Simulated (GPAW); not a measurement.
# HfBrN (Pmmn): the Br K absorption edge

What does one-electron theory with a core hole give for the Br K edge of HfBrN (Pmmn)?

Method: X-ray absorption from dipole matrix elements to empty bands, plane-wave PAW LDA, without spin-orbit coupling, in GPAW 26.7.0.

Most raw output is cut from this account.

### Step 1. Set-up

Symmetry: Pmmn, No. 59, orthorhombic system. Conventional cell: a = 3.561 Å, b = 4.117 Å, c = 8.644 Å, α = 90.00°, β = 90.00°, γ = 90.00°. Nearest to Hf lie 4 N at 2.12 to 2.16 Å and 2 Br at 2.73 Å. Br has 2 Hf at 2.73 Å nearest. Nearest to N lie 4 Hf at 2.12 to 2.16 Å. Farther neighbours and most contacts between anions are not listed.

Structure file:

```xyz
6
Lattice="3.5609 0.0000 0.0000 0.0000 4.1165 0.0000 0.0000 0.0000 8.6440" Properties=species:S:1:pos:R:3 pbc="T T T"
Hf    1.7805    0.0000    7.7796
Hf    0.0000    2.0583    0.8644
Br    0.0000    0.0000    5.7111
Br    1.7805    2.0583    2.9329
N     0.0000    0.0000    0.3544
N     1.7805    2.0583    8.2896
```

### Step 2. The field without a hole

The ground state comes first: it tells whether the system has a gap, which decides how the excited electron is treated.

scf.py reads:

```python
import numpy as np
from ase import Atoms
from ase.parallel import parprint, paropen
from gpaw import GPAW, PW, FermiDirac, Mixer, MixerDif, setup_paths
from gpaw.test import gen
setup_paths.insert(0, '.')
gen('Br', name='nch1s', xcname='LDA', corehole=(1, 0, 0), write_xml=True)
from gpaw.mpi import world
world.barrier()

atoms = Atoms('Hf2Br2N2',
    cell=[[3.5609, 0, 0],
     [0, 4.1165, 0],
     [0, 0, 8.644]],
    scaled_positions=[[0.5, 0, 0.9],
     [0, 0.5, 0.1],
     [0, 0, 0.6607],
     [0.5, 0.5, 0.3393],
     [0, 0, 0.041],
     [0.5, 0.5, 0.959]],
    pbc=True)
atoms.calc = calc = GPAW(legacy_gpaw=True, mode=PW(500, force_complex_dtype=True), xc='LDA', setups={2: 'nch1s'},
    kpts={'size': (7, 6, 3), 'gamma': True}, occupations=FermiDirac(0.05),
    charge=0, mixer=Mixer(0.1, 5, 50), maxiter=150,
    convergence={'density': 0.0001, 'eigenstates': 1e-6}, txt='scf.txt')
energy = atoms.get_potential_energy() + calc.get_reference_energy()
ef = calc.get_fermi_level()
out = dict(energy=energy, fermi=ef, forces=atoms.get_forces().tolist())
parprint(f'all-electron energy {energy:.4f} eV, Fermi level {ef:.4f} eV')
ev = np.array([[calc.get_eigenvalues(k, s) for k in range(len(calc.get_ibz_k_points()))] for s in range(calc.get_number_of_spins())])
out['homo'], out['lumo'], out['counts'] = ev[ev < ef].max(), ev[ev > ef].min(), sorted(set((ev < ef).sum((0, 2)).tolist()))
out['filled'] = (ev[:, 0] < ef).sum(1).tolist()
import json
with paropen('out.json', 'w') as f:
    json.dump(out, f)
```

Run with:

```bash
$ OMP_NUM_THREADS=1 mpirun -n 2 gpaw python scf.py
```

It took 29 s on 2 MPI ranks of Arm Neoverse V2, shared host; peak memory 0.25 GiB.

The mesh shows a gap of 1.92 eV, so the hole is first treated in a charged cell, without the excited electron.

### Step 3. Supercell without a hole, the energy reference

The photon energy needs a difference of total energies, so the cell and mesh of the coming hole run are first run without a hole.

Changes to scf.py since step 2:

```diff
@@ -10,15 +10,21 @@
 
-atoms = Atoms('Hf2Br2N2',
-    cell=[[3.5609, 0, 0],
-     [0, 4.1165, 0],
-     [0, 0, 8.644]],
-    scaled_positions=[[0.5, 0, 0.9],
-     [0, 0.5, 0.1],
-     [0, 0, 0.6607],
-     [0.5, 0.5, 0.3393],
-     [0, 0, 0.041],
-     [0.5, 0.5, 0.959]],
+atoms = Atoms('Hf4Br4N4',
+    cell=[[-3.5609, 4.1165, 0],
+     [-3.5609, -4.1165, 0],
+     [3.5609, 0, 8.644]],
+    scaled_positions=[[0.2, 0.2, 0.9],
+     [0.7, 0.7, 0.9],
+     [0.3, 0.8, 0.1],
+     [0.8, 0.3, 0.1],
+     [0.33035, 0.33035, 0.6607],
+     [0.83035, 0.83035, 0.6607],
+     [0.16965, 0.66965, 0.3393],
+     [0.66965, 0.16965, 0.3393],
+     [0.0205, 0.0205, 0.041],
+     [0.5205, 0.5205, 0.041],
+     [0.4795, 0.9795, 0.959],
+     [0.9795, 0.4795, 0.959]],
     pbc=True)
-atoms.calc = calc = GPAW(legacy_gpaw=True, mode=PW(500, force_complex_dtype=True), xc='LDA', setups={2: 'nch1s'},
-    kpts={'size': (7, 6, 3), 'gamma': True}, occupations=FermiDirac(0.05),
+atoms.calc = calc = GPAW(legacy_gpaw=True, mode=PW(500, force_complex_dtype=True), xc='LDA', setups={4: 'nch1s'},
+    kpts={'size': (3, 3, 3), 'gamma': True}, occupations=FermiDirac(0.02),
     charge=0, mixer=Mixer(0.1, 5, 50), maxiter=150,
```

Elapsed: 92 s, on 2 MPI ranks; peak memory 0.42 GiB; 3.1 min of CPU time.

Reference energy: -1927795.781 eV with the cores included.

### Step 4. Spectrum with FCH, Br atom 3

The holes are 5.4 Å apart. In GPAW the data set carries the hole's charge, so charge=0 means a charged cell and charge=-1 a neutral one. The excited electron is left out and a uniform background balances the charge. After the field has converged, empty bands are computed with the density fixed and the dipole matrix elements are summed.

The absorber has 2 Hf at 2.73 Å (bent, 81°, site symmetry mm2).

xas.py reads:

```python
import numpy as np
from ase import Atoms
from ase.parallel import parprint, paropen
from gpaw import GPAW, PW, FermiDirac, Mixer, MixerDif, setup_paths
from gpaw.test import gen
setup_paths.insert(0, '.')
gen('Br', name='fch1s', xcname='LDA', corehole=(1, 0, 1), write_xml=True)
from gpaw.mpi import world
world.barrier()

atoms = Atoms('Hf4Br4N4',
    cell=[[-3.5609, 4.1165, 0],
     [-3.5609, -4.1165, 0],
     [3.5609, 0, 8.644]],
    scaled_positions=[[0.2, 0.2, 0.9],
     [0.7, 0.7, 0.9],
     [0.3, 0.8, 0.1],
     [0.8, 0.3, 0.1],
     [0.33035, 0.33035, 0.6607],
     [0.83035, 0.83035, 0.6607],
     [0.16965, 0.66965, 0.3393],
     [0.66965, 0.16965, 0.3393],
     [0.0205, 0.0205, 0.041],
     [0.5205, 0.5205, 0.041],
     [0.4795, 0.9795, 0.959],
     [0.9795, 0.4795, 0.959]],
    pbc=True)
atoms.calc = calc = GPAW(legacy_gpaw=True, mode=PW(500, force_complex_dtype=True), xc='LDA', setups={4: 'fch1s'},
    kpts={'size': (3, 3, 3), 'gamma': True}, occupations=FermiDirac(0.02),
    charge=0, mixer=Mixer(0.1, 5, 50), maxiter=150,
    convergence={'density': 0.0001, 'eigenstates': 1e-6}, txt='scf.txt')
energy = atoms.get_potential_energy() + calc.get_reference_energy()
ef = calc.get_fermi_level()
out = dict(energy=energy, fermi=ef, forces=atoms.get_forces().tolist())
parprint(f'all-electron energy {energy:.4f} eV, Fermi level {ef:.4f} eV')
ev = np.array([[calc.get_eigenvalues(k, s) for k in range(len(calc.get_ibz_k_points()))] for s in range(calc.get_number_of_spins())])
out['homo'], out['lumo'], out['counts'] = ev[ev < ef].max(), ev[ev > ef].min(), sorted(set((ev < ef).sum((0, 2)).tolist()))
out['filled'] = (ev[:, 0] < ef).sum(1).tolist()

from ase.units import Ha
from gpaw.xas import dipole_matrix_elements
nb = int(calc.get_number_of_electrons() / 2) + 173
top, nb = nb, nb + 8 + nb // 12
nscf = calc.fixed_density(kpts={'size': (3, 3, 3), 'gamma': True}, nbands=nb,
    convergence={'bands': top, 'eigenstates': 1e-5}, maxiter=60, txt='nscf.txt')
cell = atoms.cell.array
ops = [cell.T @ U.T @ np.linalg.inv(cell.T) for U in nscf.wfs.kd.symmetry.op_scc]
filled = [48]  # bands filled in the ground state, by spin
E = np.arange(-6, 34, 0.1)
fwhm = np.interp(E, [4, 25], [2.52, 3.5])
Y, X, zero, highest = 0, 0, 1e9, 1e9
for spin in range(nscf.get_number_of_spins()):
    wfs = nscf.wfs
    A = dipole_matrix_elements(wfs.setups[4])
    eps = np.zeros((wfs.kd.nibzkpts, nb))
    d = np.zeros((3, A.shape[1], wfs.kd.nibzkpts, nb), complex)
    for kpt in wfs.kpt_u:
        if kpt.s == spin and 4 in kpt.P_ani:
            eps[kpt.k] = kpt.eps_n * Ha
            d[:, :, kpt.k] = (kpt.weight * wfs.nspins / 2) ** 0.5 * np.inner(A, kpt.P_ani[4])
    world.sum(eps)
    world.sum(d)
    T = np.einsum('amkn,bmkn->abkn', d, d.conj()).real
    T = sum(np.einsum('ai,ijkn,bj->abkn', R, T, R) for R in ops) / len(ops)
    empty = np.ones_like(eps, bool) & (np.arange(nb) >= filled[spin])
    zero, highest = min(zero, eps[empty].min()), min(highest, eps[:, top - 1].min())
    lines = [(eps, T, empty)] if spin == 0 else lines + [(eps, T, empty)]
for eps, T, empty in lines:
    f = np.einsum('aakn->akn', T).reshape(3, -1)
    x = eps.ravel() - zero
    w = np.interp(x, E, fwhm) / 2.35482
    g = np.exp(-0.5 * ((E[:, None] - x) / w) ** 2) / (w * (2 * np.pi) ** 0.5)
    Y = Y + (f * empty.ravel()) @ g.T
    X = X + (f * ~empty.ravel()) @ g.T
out.update(E=E.round(2).tolist(), xas=Y.tolist(), xes=X.tolist(), zero=zero, valid=highest - zero, nk=len(eps), nb=nb)
for i in range(0, len(E), 10):
    parprint(f'{E[i]:7.2f}', *(f'{v:10.3e}' for v in Y[:, i]))
import json
with paropen('out.json', 'w') as f:
    json.dump(out, f)
```

Run with:

```bash
$ OMP_NUM_THREADS=1 mpirun -n 2 gpaw python xas.py
```

The job ended after 6 min (2 MPI ranks; peak memory 0.68 GiB).

The Br K spectrum, Br atom 3, full core hole (charged cell) (energy from the lowest empty level; intensity scaled to a mean of 1 over the first 20 eV; polarised curves are means over the symmetry-equivalent atoms):

| E (eV) | isotropic | ε ∥ x | ε ∥ y | ε ∥ z |
| --- | --- | --- | --- | --- |
| -2.0 | 0.02 | 0.03 | 0.01 | 0.01 |
| -1.5 | 0.05 | 0.08 | 0.04 | 0.03 |
| -1.0 | 0.12 | 0.19 | 0.11 | 0.07 |
| -0.5 | 0.26 | 0.40 | 0.23 | 0.15 |
| 0.0 | 0.45 | 0.66 | 0.41 | 0.28 |
| 0.5 | 0.66 | 0.92 | 0.61 | 0.45 |
| 1.0 | 0.84 | 1.08 | 0.77 | 0.65 |
| 1.5 | 0.93 | 1.11 | 0.84 | 0.86 |
| 2.0 | 0.97 | 1.05 | 0.80 | 1.06 |
| 2.5 | 0.96 | 0.96 | 0.69 | 1.23 |
| 3.0 | 0.96 | 0.91 | 0.60 | 1.36 |
| 3.5 | 0.98 | 0.90 | 0.58 | 1.45 |
| 4.0 | 1.02 | 0.94 | 0.62 | 1.50 |
| 4.5 | 1.08 | 1.02 | 0.72 | 1.51 |
| 5.0 | 1.16 | 1.12 | 0.84 | 1.51 |
| 5.5 | 1.24 | 1.23 | 0.95 | 1.53 |
| 6.0 | 1.33 | 1.37 | 1.04 | 1.59 |
| 6.5 | 1.44 | 1.54 | 1.11 | 1.68 |
| 7.0 | 1.55 | 1.73 | 1.18 | 1.75 |
| 7.5 | 1.61 | 1.87 | 1.22 | 1.74 |
| 8.0 | 1.58 | 1.89 | 1.22 | 1.62 |
| 8.5 | 1.44 | 1.74 | 1.16 | 1.40 |
| 9.0 | 1.23 | 1.48 | 1.06 | 1.15 |
| 9.5 | 1.00 | 1.16 | 0.92 | 0.92 |
| 10.0 | 0.81 | 0.89 | 0.80 | 0.75 |
| 10.5 | 0.69 | 0.70 | 0.70 | 0.66 |
| 11.0 | 0.62 | 0.59 | 0.65 | 0.62 |
| 11.5 | 0.61 | 0.56 | 0.64 | 0.62 |
| 12.0 | 0.63 | 0.58 | 0.68 | 0.63 |
| 12.5 | 0.68 | 0.63 | 0.75 | 0.65 |
| 13.0 | 0.74 | 0.69 | 0.85 | 0.67 |
| 13.5 | 0.79 | 0.74 | 0.95 | 0.68 |
| 14.0 | 0.83 | 0.77 | 1.03 | 0.68 |
| 14.5 | 0.85 | 0.77 | 1.09 | 0.68 |
| 15.0 | 0.86 | 0.76 | 1.13 | 0.68 |
| 15.5 | 0.86 | 0.73 | 1.16 | 0.68 |
| 16.0 | 0.87 | 0.71 | 1.19 | 0.70 |
| 16.5 | 0.89 | 0.71 | 1.23 | 0.72 |
| 17.0 | 0.92 | 0.73 | 1.26 | 0.75 |
| 17.5 | 0.96 | 0.79 | 1.29 | 0.79 |
| 18.0 | 1.01 | 0.88 | 1.31 | 0.85 |
| 18.5 | 1.09 | 1.00 | 1.32 | 0.94 |
| 19.0 | 1.17 | 1.13 | 1.34 | 1.05 |
| 19.5 | 1.25 | 1.25 | 1.35 | 1.16 |
| 20.0 | 1.31 | 1.33 | 1.34 | 1.25 |
| 20.5 | 1.33 | 1.37 | 1.31 | 1.30 |
| 21.0 | 1.30 | 1.35 | 1.24 | 1.30 |
| 21.5 | 1.22 | 1.28 | 1.15 | 1.24 |
| 22.0 | 1.13 | 1.17 | 1.04 | 1.17 |
| 22.5 | 1.03 | 1.06 | 0.95 | 1.09 |
| 23.0 | 0.97 | 0.97 | 0.88 | 1.05 |
| 23.5 | 0.95 | 0.92 | 0.87 | 1.05 |
| 24.0 | 0.99 | 0.94 | 0.91 | 1.10 |
| 24.5 | 1.07 | 1.03 | 1.00 | 1.18 |
| 25.0 | 1.19 | 1.16 | 1.13 | 1.28 |
| 25.5 | 1.31 | 1.31 | 1.26 | 1.36 |
| 26.0 | 1.41 | 1.45 | 1.35 | 1.43 |
| 26.5 | 1.46 | 1.54 | 1.39 | 1.46 |
| 27.0 | 1.46 | 1.56 | 1.36 | 1.46 |
| 27.5 | 1.40 | 1.51 | 1.27 | 1.43 |
| 28.0 | 1.32 | 1.42 | 1.15 | 1.38 |
| 28.5 | 1.21 | 1.29 | 1.03 | 1.33 |
| 29.0 | 1.11 | 1.15 | 0.93 | 1.26 |
| 29.5 | 1.03 | 1.02 | 0.88 | 1.20 |
| 30.0 | 0.97 | 0.92 | 0.86 | 1.13 |
| 30.5 | 0.93 | 0.86 | 0.87 | 1.07 |
| 31.0 | 0.92 | 0.83 | 0.90 | 1.01 |
| 31.5 | 0.92 | 0.84 | 0.93 | 0.97 |
| 32.0 | 0.93 | 0.89 | 0.96 | 0.95 |

Main maxima below 30 eV (height): 7.6 eV (1.61), 20.4 eV (1.33) and 26.8 eV (1.47). A K edge sees empty p states on the absorber.

The energy difference (zero at 13491 eV) isn't read as a photon energy: for so heavy an absorber the terms left out (the hole's spin, the functional's error) amount to tens of eV or more.

### Step 5. What came out

| Item | Value |
| --- | --- |
| absorber and edge | Br K, atom 3 of the ground-state input (counted from 1) |
| surroundings | 2 Hf at 2.73 Å (bent, 81°, site symmetry mm2) |
| highest intensity below 24 eV | 7.6 eV above the zero, height 1.61 |

What this shows: The Br K edge of atom 3, with 2 Hf at 2.73 Å (bent, 81°, site symmetry mm2), has its highest intensity of the first 24 eV at 7.6 eV above the zero, 1.6 times the mean level of the first 20 eV (Gaussian full width 2.52 eV up to 4 eV, rising linearly to 3.5 eV at 25 eV). At the Br K edge of atom 3 polarisation matters most near 3.8 eV, where the curves differ by 0.9 on this scale. The script folds with a Gaussian, whereas the core hole's own line is a Lorentzian, so the onset is too steep and the first peak too high. The holes are only 5.4 Å apart, so the shape is probably not converged with cell size; no larger cell was run here. The mesh is coarse (0.41 Å⁻¹ between points), so small maxima may be mesh ripples. Lifetime broadening is put in by hand, and intensities beyond about 20 eV depend on it and on the partial waves. The structure is a published determination, not relaxed.

[Logs are printed without paths, hosts, clocks, repeated set-up lines and the standing remarks that a program may print on its own settings, such as how far it seeks lower states.]

[Hosts, paths, dates, database ids (printed as entryN), source tags and the programs' standing remarks are cut or masked in the printed files.]

[Lists of maxima count a maximum above −3 eV only where it reaches 4 % of the highest in the window and stands out from its surroundings by 2 % of it (1.5 % where it reaches 55 %); shoulders and weaker maxima are passed over, and of the rest the first, up to two pre-edge ones and the few strongest are named.]
